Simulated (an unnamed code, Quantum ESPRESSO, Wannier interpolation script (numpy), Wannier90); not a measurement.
# VPt2: intrinsic spin Hall effect, part 2 of 2

Wanted: a Wannier model of VPt2 with spin–orbit coupling and its spin Hall conductivity.

Quantum ESPRESSO and Wannier90; PBEsol, plane waves, spinors with spin–orbit coupling; Wannier interpolation.

So far. Step 2 (The state with spin–orbit coupling): The run, held to time reversal, converged; its Fermi energy lies at 21.93 eV on this program's zero.

## 7. Check of the interpolation

Level of this step: PBEsol plane-wave DFT on spinors with spin-orbit coupling, PseudoDojo norm-conserving fully relativistic potentials; Wannier interpolation (Wannier90).

Before any sum the model is held against the path.

w.win

```
(the same file with)
geninterp = true
```

Started as:

```bash
OMP_NUM_THREADS=1 postw90.x w > geninterp.out
```

The log of the run:

```text
[excerpt: banners, tables of k-points and intermediate centres left out]
                                    SYSTEM
                                    ------
                              Lattice Vectors (Ang)
                    a_1    -1.365000   1.900000   4.161500
                    a_2     1.365000  -1.900000   4.161500
                    a_3     1.365000   1.900000  -4.161500
                   Unit Cell Volume:      43.17140  (Ang^3)
                        Reciprocal-Space Vectors (Ang^-1)
                    b_1     0.000000   1.653470   0.754918
                    b_2     2.301533   0.000000   0.754918
                    b_3     2.301533   1.653470   0.000000
 *----------------------------------------------------------------------------*
 |   Site       Fractional Coordinate          Cartesian Coordinate (Ang)     |
 +----------------------------------------------------------------------------+
 | v    1   0.00000   0.00000   0.00000   |    0.00000   0.00000   0.00000    |
 | pt   1   0.65900   0.65900   0.00000   |   -0.00000  -0.00000   5.48486    |
 | pt   2   0.34100   0.34100   0.00000   |    0.00000   0.00000   2.83814    |
 *----------------------------------------------------------------------------*
 *-------------------------------- POSTW90 -----------------------------------*
 |  Number of Wannier Functions               :                54             |
 |  Number of electrons per state             :                 1             |
 |  Scissor shift applied to conduction bands :             0.000             |
 |  Number of valence bands                   :       not defined             |
 |  Fermi energy (eV)                         :             0.000             |
 |  Output verbosity (1=low, 5=high)          :                 1             |
[... cut ...]
 *----------------------------------------------------------------------------*
 *------------------------Generic Band Interpolation--------------------------*
 |  Compute Properties at given k-points      :                 T             |
 |  Calculate band gradients                  :                 F             |
 |  Write data into a single file             :                 T             |
 *----------------------------------------------------------------------------*
 *---------------------------------- K-MESH ----------------------------------*
 +----------------------------------------------------------------------------+
 |                    Distance to Nearest-Neighbour Shells                    |
 |                    ------------------------------------                    |
 |          Shell             Distance (Ang^-1)          Multiplicity         |
 |          -----             -----------------          ------------         |
 +----------------------------------------------------------------------------+
 | The b-vectors are chosen automatically                                     |
 | The following shells are used:                       1,  2,  3             |
 +----------------------------------------------------------------------------+
 |                        Shell   # Nearest-Neighbours                        |
 |                        -----   --------------------                        |
 |                          1               2                                 |
 |                          2               4                                 |
 |                          3               4                                 |
 +----------------------------------------------------------------------------+
 | Completeness relation is fully satisfied [Eq. (B1), PRB 56, 12847 (1997)]  |
 +----------------------------------------------------------------------------+
 |                  b_k Vectors (Ang^-1) and Weights (Ang^2)                  |
 |                  ----------------------------------------                  |
 |            No.         b_k(x)      b_k(y)      b_k(z)        w_b           |
 |            ---        --------------------------------     --------        |
 +----------------------------------------------------------------------------+
 |                           b_k Directions (Ang^-1)                          |
 |                           -----------------------                          |
 |            No.           x           y           z                         |
 |            ---        --------------------------------                     |
 +----------------------------------------------------------------------------+
 Reading restart information from file w.chk :
 written on   at 20:56:36 ... done
 *---------------------------------------------------------------------------*
 |                      Generic Band Interpolation routines                  |
 *---------------------------------------------------------------------------*
 |                                All done.                                  |
 *---------------------------------------------------------------------------*
 *===========================================================================*
 *===========================================================================*
 All done: postw90 exiting
```

Wannier model against the run's bands. The electronic bands at the labelled points (eV, zero at the Fermi level; # counts the bands kept):

```
  point    #21    #22    #23    #24    #25    #26   #27   #28
      Γ  -0.93  -0.93  -0.83  -0.83   0.05   0.05  1.00  1.00
halfway  -1.06  -1.06  -0.36  -0.36  -0.05  -0.04  1.22  1.22
      X  -0.75  -0.75  -0.27  -0.27   1.31   1.31  1.53  1.53
halfway  -0.76  -0.75   0.28   0.29   0.39   0.39  1.10  1.10
     F2   0.60   0.60   0.87   0.87   1.10   1.11  1.25  1.25
halfway   0.76   0.76   1.03   1.03   1.49   1.49  1.69  1.69
     Σ0   0.60   0.60   0.87   0.87   1.10   1.11  1.25  1.25
halfway  -0.34  -0.34   0.29   0.29   0.95   0.95  1.65  1.65
      Γ  -0.93  -0.93  -0.83  -0.83   0.05   0.05  1.00  1.00
halfway  -1.20  -1.20  -0.77  -0.76  -0.59  -0.59  1.63  1.63
     Y0  -1.24  -1.24  -0.69  -0.69  -0.40  -0.40  0.89  0.89
```

The same for DFT:

```
point    #21    #22    #23    #24    #25    #26   #27   #28
    Γ  -0.93  -0.93  -0.83  -0.83   0.05   0.05  1.00  1.00
    X  -0.75  -0.75  -0.27  -0.27   1.31   1.31  1.53  1.53
   F2   0.61   0.61   0.88   0.88   1.11   1.11  1.26  1.26
   Σ0   0.61   0.61   0.88   0.88   1.11   1.11  1.26  1.26
    Γ  -0.93  -0.93  -0.83  -0.83   0.05   0.05  1.00  1.00
   Y0  -1.24  -1.24  -0.69  -0.69  -0.40  -0.40  0.89  0.89
```

Read from the output:

```
miss along the path near the Fermi energy, r.m.s.  : 0.0045 eV
miss along the path near the Fermi energy, largest : 0.0367 eV
```

## 8. Interpolation on dense meshes

Now the model is summed over the zone. Several meshes show the convergence; the finer ones use the symmetry of the state to skip equivalent points.

A script takes Wannier90's subspace and gauge as they are, with no iterations of its own, and reads the exact spin matrices. Pairs of states closer than 0.02 eV are damped in the spin and orbital sums (the key broadening serves the optics alone). Meshes are rounded to multiples of the Wannier mesh, and the results are averaged over the point group, which imposes its zeros and equalities. The key l_leaves_out drops the listed p shells from the orbital operator. 

berry.in

```
seed = w
model = wannier90
reduce_mesh = true
fermi_energy = 21.93474
temperature = 300
threads = 4
electrons = 25
meshes = 12 12 12  30 30 30  48 48 48
outer_window = 11.94 65.36
frozen_window = 11.94 24.93
l_leaves_out = 2 5 8  # p shells of the metals
broadening = 0.2
```

Started as:

```bash
python berry.py berry.in
```

The log of the run:

```text
Wannier interpolation of Berry-phase quantities

 bands 110, functions 54, k-points 216 (6 6 6), neighbours 10
 states in the outer window: 100 to 108; frozen: 32 to 36
 subspace: Omega_I = 42.1463 A^2 [...]; least singular value of the projections 1.29e-01; [...]; share on the trial orbitals 0.9927
 total spread 53.6771 A^2
   n      centre (A)                     spread (A^2)
   1   -0.5743    0.0542    0.3587     1.1258
   2    0.4259    0.4886    0.1440     1.2102
   3   -0.2771    0.0292   -0.6226     1.1156
   4    0.1198    0.0462   -0.6767     1.1165
   5    0.6487    0.0200    0.2160     1.0905
   6   -0.6906    0.1108    0.0621     1.1696
[...]
sums are averaged over 16 operations of the point group (8 with time reversal)
 Fermi level of the model for 25 electrons at 300 K: 21.9219 eV (-13 meV from the typed one)
 model ready after 32 s

 anomalous Hall conductivity at the Fermi level (S/cm)
   mesh            T = 0: yz          zx          xy    |  T: yz          zx          xy       seconds   points summed
   12   12   12          0.0         0.0         0.0  |         0.0         0.0         0.0       7.0      1728
   30   30   30          0.0         0.0         0.0  |         0.0         0.0         0.0      18.9      5832
   48   48   48          0.0         0.0         0.0  |         0.0         0.0         0.0      62.3     20520
 mesh 12 12 12: spin Hall z:xy x:yz y:zx      95.9     507.7     375.0; orbital    2240.3    1347.4    2025.6; Nernst   0.000   0.000   0.000
 mesh 30 30 30: spin Hall z:xy x:yz y:zx     117.1     458.8     331.1; orbital    2280.2    1280.0    2031.3; Nernst   0.000   0.000   0.000
 mesh 48 48 48: spin Hall z:xy x:yz y:zx     118.7     457.4     326.1; orbital    2282.5    1282.2    2023.7; Nernst   0.000   0.000   0.000
 largest part removed by the averaging on the shifted mesh 12 12 12 (noise of model and mesh): ahc 6, shc 13, ohc 79

 at the Fermi level, T = 300 K: states below 24.997, density of states 2.138 /eV a cell
[...]
plasma energies xx yy zz (eV):    7.135    4.792    2.924
[...]
spin Hall conductivity ((hbar/e) S/cm); rows current, columns field
   x         0.0        0.0        0.0
             0.0        0.0      457.4
             0.0     -391.0        0.0
   y         0.0        0.0     -369.5
             0.0        0.0        0.0
           326.1        0.0        0.0
   z         0.0      118.7        0.0
          -185.0        0.0        0.0
             0.0        0.0        0.0
 orbital (atom-centred) Hall conductivity ((hbar/e) S/cm); rows current, columns field
   x         0.0        0.0        0.0
             0.0        0.0     1282.2
             0.0    -2569.1        0.0
   y         0.0        0.0    -2539.2
             0.0        0.0        0.0
          2023.7        0.0        0.0
   z         0.0     2282.5        0.0
         -2224.1        0.0        0.0
             0.0        0.0        0.0
[...]
done after 120 s
```

Elapsed: 2 min, on 4 threads; peak memory 1.9 GiB.

The model follows the run's bands within 1.5 eV of the Fermi energy to 4.5 meV r.m.s. and 37 meV at worst, inside the 50 and 400 meV that were set as limits.

On the meshes from coarse to fine the spin Hall component z:xy at 300 K reads 96, 117 and 119 (hbar/e) S/cm. The last step changes it by about 1 %.

T = 300 K, mesh [48, 48, 48]. The spin Hall conductivity by shift of the Fermi energy, zero at the neutral filling; values in (hbar/e) S/cm:

| shift of the Fermi energy (eV) | z:xy | x:yz | y:zx |
| --- | --- | --- | --- |
| -1.50 | 265 | 43 | 813 |
| -1.40 | 327 | 25.2 | 1159 |
| -1.35 | 426 | 94.9 | 1154 |
| -1.25 | 646 | 226 | 1008 |
| -1.20 | 731 | 295 | 951 |
| -1.10 | 822 | 507 | 862 |
| -1.00 | 723 | 586 | 887 |
| -0.95 | 587 | 549 | 968 |
| -0.85 | 221 | 434 | 1133 |
| -0.75 | 25.2 | 189 | 913 |
| -0.70 | -0.2 | 82.3 | 827 |
| -0.60 | 5.5 | 54 | 628 |
| -0.55 | 13.6 | 75.5 | 515 |
| -0.45 | 105 | 153 | 286 |
| -0.35 | 77.6 | 247 | 279 |
| -0.30 | 81.9 | 291 | 298 |
| -0.20 | 96.6 | 355 | 287 |
| -0.10 | 110 | 410 | 300 |
| -0.05 | 114 | 437 | 312 |
| 0.00 | 119 | 457 | 326 |
| 0.05 | 123 | 470 | 344 |
| 0.10 | 130 | 476 | 364 |
| 0.20 | 155 | 476 | 390 |
| 0.30 | 186 | 472 | 422 |
| 0.35 | 224 | 466 | 442 |
| 0.45 | 350 | 437 | 459 |
| 0.55 | 461 | 391 | 476 |
| 0.60 | 524 | 365 | 512 |
| 0.70 | 841 | 376 | 556 |
| 0.75 | 943 | 474 | 585 |
| 0.85 | 1079 | 815 | 794 |
| 0.95 | 1242 | 1093 | 1291 |
| 1.00 | 1200 | 1146 | 1509 |
| 1.10 | 916 | 1100 | 1619 |
| 1.20 | 653 | 1252 | 1494 |
| 1.25 | 566 | 1396 | 1473 |
| 1.35 | 751 | 1770 | 1490 |
| 1.40 | 893 | 1891 | 1564 |
| 1.50 | 1055 | 1870 | 1551 |

Lorentzian half width 0.2 eV; sound only where both levels lie in the frozen window. The interband conductivity by photon energy:

| photon energy (eV) | Re xx (S/cm) | Re yy (S/cm) | Re zz (S/cm) |
| --- | --- | --- | --- |
| 0.000 | 1624 | 1568 | 2507 |
| 0.200 | 1941 | 1799 | 3013 |
| 0.400 | 2418 | 2402 | 3645 |
| 0.600 | 2936 | 3280 | 4232 |
| 0.800 | 3640 | 4312 | 4978 |
| 1.000 | 4433 | 5459 | 6130 |
| 1.200 | 5162 | 6529 | 7608 |
| 1.400 | 6263 | 7614 | 9590 |
| 1.600 | 7440 | 8777 | 11925 |
| 1.800 | 8493 | 9958 | 12620 |
| 2.000 | 9408 | 10391 | 12254 |
| 2.200 | 10413 | 10617 | 12066 |
| 2.400 | 10892 | 10918 | 11695 |
| 2.600 | 10422 | 11198 | 10931 |
| 2.800 | 9404 | 11011 | 9898 |
| 3.000 | 8342 | 10182 | 8923 |
| 3.200 | 7311 | 9360 | 8135 |
| 3.400 | 6460 | 8670 | 7532 |
| 3.600 | 5953 | 8014 | 6983 |
| 3.800 | 5637 | 7253 | 6480 |
| 4.000 | 5343 | 6760 | 6031 |
| 4.200 | 5006 | 6397 | 5709 |
| 4.400 | 4799 | 6176 | 5492 |
| 4.600 | 4754 | 6020 | 5189 |
| 4.800 | 4703 | 5770 | 4919 |
| 5.000 | 4665 | 5389 | 4803 |
| 5.200 | 4691 | 5024 | 4729 |
| 5.400 | 4650 | 4649 | 4559 |
| 5.600 | 4529 | 4312 | 4413 |
| 5.800 | 4419 | 4103 | 4282 |
| 6.000 | 4396 | 3971 | 4122 |

## 9. Spin Hall conductivity by postw90

postw90 gives one component by its own formula, as a check of size and sign.

w.win

```
(the same file with)
berry = true
berry_task = shc
shc_method = qiao
berry_kmesh = 12 12 12
shc_alpha = 2
shc_beta = 3
shc_gamma = 1
kubo_adpt_smr = false
kubo_smr_fixed_en_width = 0.05
fermi_energy_min = 20.9347
fermi_energy_max = 22.9347
fermi_energy_step = 0.1
```

Started as:

```bash
OMP_NUM_THREADS=1 mpirun -n 4 postw90.x w > shc.out
```

The log of the run:

```text
[excerpt: banners, tables of k-points and intermediate centres left out]
                                    SYSTEM
                                    ------
                              Lattice Vectors (Ang)
                    a_1    -1.365000   1.900000   4.161500
                    a_2     1.365000  -1.900000   4.161500
                    a_3     1.365000   1.900000  -4.161500
                   Unit Cell Volume:      43.17140  (Ang^3)
                        Reciprocal-Space Vectors (Ang^-1)
                    b_1     0.000000   1.653470   0.754918
                    b_2     2.301533   0.000000   0.754918
                    b_3     2.301533   1.653470   0.000000
 *----------------------------------------------------------------------------*
 |   Site       Fractional Coordinate          Cartesian Coordinate (Ang)     |
 +----------------------------------------------------------------------------+
 | v    1   0.00000   0.00000   0.00000   |    0.00000   0.00000   0.00000    |
 | pt   1   0.65900   0.65900   0.00000   |   -0.00000  -0.00000   5.48486    |
 | pt   2   0.34100   0.34100   0.00000   |    0.00000   0.00000   2.83814    |
 *----------------------------------------------------------------------------*
 *-------------------------------- POSTW90 -----------------------------------*
 |  Number of Wannier Functions               :                54             |
 |  Number of electrons per state             :                 1             |
 |  Scissor shift applied to conduction bands :             0.000             |
 |  Number of valence bands                   :       not defined             |
 |  Fermi energy     :      21 steps from   20.935 to   22.935 eV             |
 |  Output verbosity (1=low, 5=high)          :                 1             |
[... cut ...]
 +----------------------------------------------------------------------------+
 | Completeness relation is fully satisfied [Eq. (B1), PRB 56, 12847 (1997)]  |
 +----------------------------------------------------------------------------+
 |                  b_k Vectors (Ang^-1) and Weights (Ang^2)                  |
 |                  ----------------------------------------                  |
 |            No.         b_k(x)      b_k(y)      b_k(z)        w_b           |
 |            ---        --------------------------------     --------        |
 +----------------------------------------------------------------------------+
 |                           b_k Directions (Ang^-1)                          |
 |                           -----------------------                          |
 |            No.           x           y           z                         |
 |            ---        --------------------------------                     |
 +----------------------------------------------------------------------------+
 Reading restart information from file w.chk :
 written on   at 20:56:36 ... done
 Reading overlaps from w.mmn in get_AA_R
 Reading spin matrices from w.spn in get_SS_R : Created
 Reading spin matrices from w.spn in get_SHC_R : Created
 Reading overlaps from w.mmn in get_SHC_R
 Properties calculated in module  b e r r y
   * Spin Hall Conductivity
     Qiao's SHC (Phys.Rev.B 98.214402)
     Fermi energy scan
 Calculation started
   k-points       wall      diff
 Interpolation grid: 12 12 12
 Using fixed smearing
       fixed smearing width    0.050 eV
 Output data files related to Spin Hall conductivity:
   * w-shc-fermiscan.dat
 All done: postw90 exiting
```

T = 0 K, mesh [12, 12, 12]. The spin Hall conductivity, x:yz by shift of the Fermi energy, zero at the Fermi energy typed for the model:

| shift of the Fermi energy (eV) | spin Hall conductivity, x:yz ((hbar/e) S/cm) |
| --- | --- |
| -1.000 | 592 |
| -0.900 | 608 |
| -0.800 | 218 |
| -0.700 | -38 |
| -0.600 | -83.9 |
| -0.500 | -38 |
| -0.400 | 126 |
| -0.300 | 245 |
| -0.200 | 354 |
| -0.100 | 422 |
| 0.000 | 503 |
| 0.100 | 500 |
| 0.200 | 452 |
| 0.300 | 283 |
| 0.400 | 483 |
| 0.500 | 517 |
| 0.600 | 583 |
| 0.700 | 366 |
| 0.800 | 753 |
| 0.900 | 914 |
| 1.000 | 1012 |

The scan is centred on the Fermi energy typed for the model. At zero temperature and on this coarse mesh it is a rough check: at zero shift it gives 503, and the dense sum at 300 K gave 457 for this component. The two also damp close pairs of states differently (0.05 and 0.02 eV), which matters where spin–orbit splittings are that small.

## 10. A check by hand

The volume an atom is 14.39 Å³, and its cube root, d = 2.43 Å, serves as a length scale. One conductance quantum over that length gives (e²/h)/d = 3.874×10⁻⁵ S / 2.43×10⁻⁸ cm = 1594 S/cm. The computed 119 (ħ/e) × S/cm is 0.07 of that. For a sample with a resistivity of 50 μΩ cm (σ = 2×10⁴ S/cm, a value assumed for the example) the spin Hall angle, θ = (2e/ħ) σ_s/σ, would be 2 × 119/20000 = 1.2 %; authors who leave out the factor 2 quote half of that.

## 11. Outcome

- spin Hall conductivity z:xy (spin:current,field) at 300 K: 119 (hbar/e) S/cm
- Wannier functions: 54, miss along the path 4.5 meV r.m.s. near the Fermi energy

What this shows: The spin Hall conductivity z:xy is 119 (hbar/e) S/cm. Within ±1.0 eV this spin Hall component is largest in size, about 1242, with the Fermi energy shifted by 0.95 eV; away from zero shift the mesh wasn't checked. The largest component of the tensor is another one, x:yz with 457 on the last mesh and 459 on the one before. Along the transition series the intrinsic spin Hall conductivity tends to be negative up to about seven s and d electrons an atom and positive beyond, following the sign of L·S. This crystal has 8.3, near the change of sign. Only the intrinsic part is computed; wherever there are carriers, scattering adds side-jump and skew parts of either sign.

[Logs and program files are shortened in this print: banners, set-up blocks, solver, clock and traceback lines can be left out without a mark of their own.]

[Logs are printed without paths, hosts, clocks, repeated set-up lines and the standing remarks that a program may print on its own settings, such as how far it seeks lower states.]

[Hosts, paths, dates, database ids (printed as entryN), source tags and the programs' standing remarks are cut or masked in the printed files.]

[Where a cell is said to come from a database of computed structures, the database is the Materials Project.]

[Lattice constants of own cells that a recipe calls measured were typed without a cited source.]

[This study's Quantum ESPRESSO runs used version 7.5.]
